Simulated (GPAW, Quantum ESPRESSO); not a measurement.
Consider CaIn (Pm-3m).

```cif
data_structure
_symmetry_space_group_name_H-M 'P 1'
_symmetry_Int_Tables_number 1
_cell_length_a 3.8434
_cell_length_b 3.8434
_cell_length_c 3.8434
_cell_angle_alpha 90.000
_cell_angle_beta 90.000
_cell_angle_gamma 90.000
_cell_volume 56.77
loop_
_atom_site_label
_atom_site_type_symbol
_atom_site_fract_x
_atom_site_fract_y
_atom_site_fract_z
_atom_site_occupancy
In1 In 0.50000 0.50000 0.50000 1
Ca2 Ca 0.00000 0.00000 0.00000 1
```

Absorber: atom 1, with 8 Ca at 3.33 Å and 6 In at 3.84 Å (cube and octahedron, as in bcc, site symmetry m-3m). Method: Quantum ESPRESSO XSpectra, LDA, excited-electron core hole (neutral cell), 8-atom cell with 6.7 Å between holes, 5×5×5 k points, dipole transitions, Lorentzian half width 3.96 eV (not a setting of the program: the run's 0.4 eV curve was folded afterwards with a further Lorentzian).

Question: Where do the maxima of the In K edge fall?

Main maxima up to 30 eV above the zero (height): 7.3 eV (1.12) and 26.8 eV (0.99). A K edge sees empty p states on the absorber. 

The In K spectrum (energy from the energy zero of the input (xe0, at the border of filled and empty states); intensity scaled to a mean of 1 over the first 20 eV; folded afterwards to Lorentzian half width 3.96 eV; the points at xe0, where the cut of filled states can leave a spike, are interpolated):

```
E (eV)  intensity
 -2.00       0.45
 -1.25       0.52
 -0.50       0.60
  0.25       0.68
  1.00       0.76
  1.75       0.82
  2.50       0.88
  3.25       0.94
  4.00       0.99
  4.75       1.04
  5.50       1.08
  6.25       1.10
  7.00       1.11
  7.75       1.11
  8.50       1.10
  9.25       1.09
 10.00       1.07
 10.75       1.06
 11.50       1.04
 12.25       1.03
 13.00       1.02
 13.75       1.01
 14.50       1.01
 15.25       1.01
 16.00       1.01
 16.75       1.01
 17.50       1.00
 18.25       1.00
 19.00       0.99
 19.75       0.98
 20.50       0.97
 21.25       0.97
 22.00       0.96
 22.75       0.96
 23.50       0.96
 24.25       0.97
 25.00       0.98
 25.75       0.98
 26.50       0.99
 27.25       0.99
 28.00       0.98
 28.75       0.97
 29.50       0.96
 30.25       0.94
 31.00       0.92
 31.75       0.91
```

Lifetime broadening is put in by hand, and intensities beyond about 20 eV depend on it and on the partial waves. The structure is a computed Materials Project entry and may be a hypothetical form.

Measured cost of the runs behind these results (LDA, CaIn, cutoff 45 Ry), all on 4 MPI ranks of Arm Neoverse V1, shared host:

| program | run | atoms | k-mesh | core hole | wall time |
| --- | --- | --- | --- | --- | --- |
| Quantum ESPRESSO's pw.x | SCF | 2 | 7×7×7 | – | 4.5 s |
| Quantum ESPRESSO's pw.x | SCF | 8 | 5×5×5 | XCH | 61 s |
| Quantum ESPRESSO's xspectra.x | absorption spectrum | 8 | 5×5×5 | XCH | 3.1 min |

Each time is that of one step. Some steps read the files of earlier runs, which need not all be listed here.

[Banner, clock and machine lines of the logs are left out without a mark of their own.]

[Logs are printed without paths, hosts, clocks, repeated set-up lines and the standing remarks that a program may print on its own settings, such as how far it seeks lower states.]

[Hosts, paths, dates, database ids (printed as entryN), source tags and the programs' standing remarks are cut or masked in the printed files.]

[Lists of maxima count a maximum above −3 eV only where it reaches 4 % of the highest in the window and stands out from its surroundings by 2 % of it (1.5 % where it reaches 55 %); shoulders and weaker maxima are passed over, and of the rest the first, up to two pre-edge ones and the few strongest are named.]

[This study's Quantum ESPRESSO runs used version 7.5.]
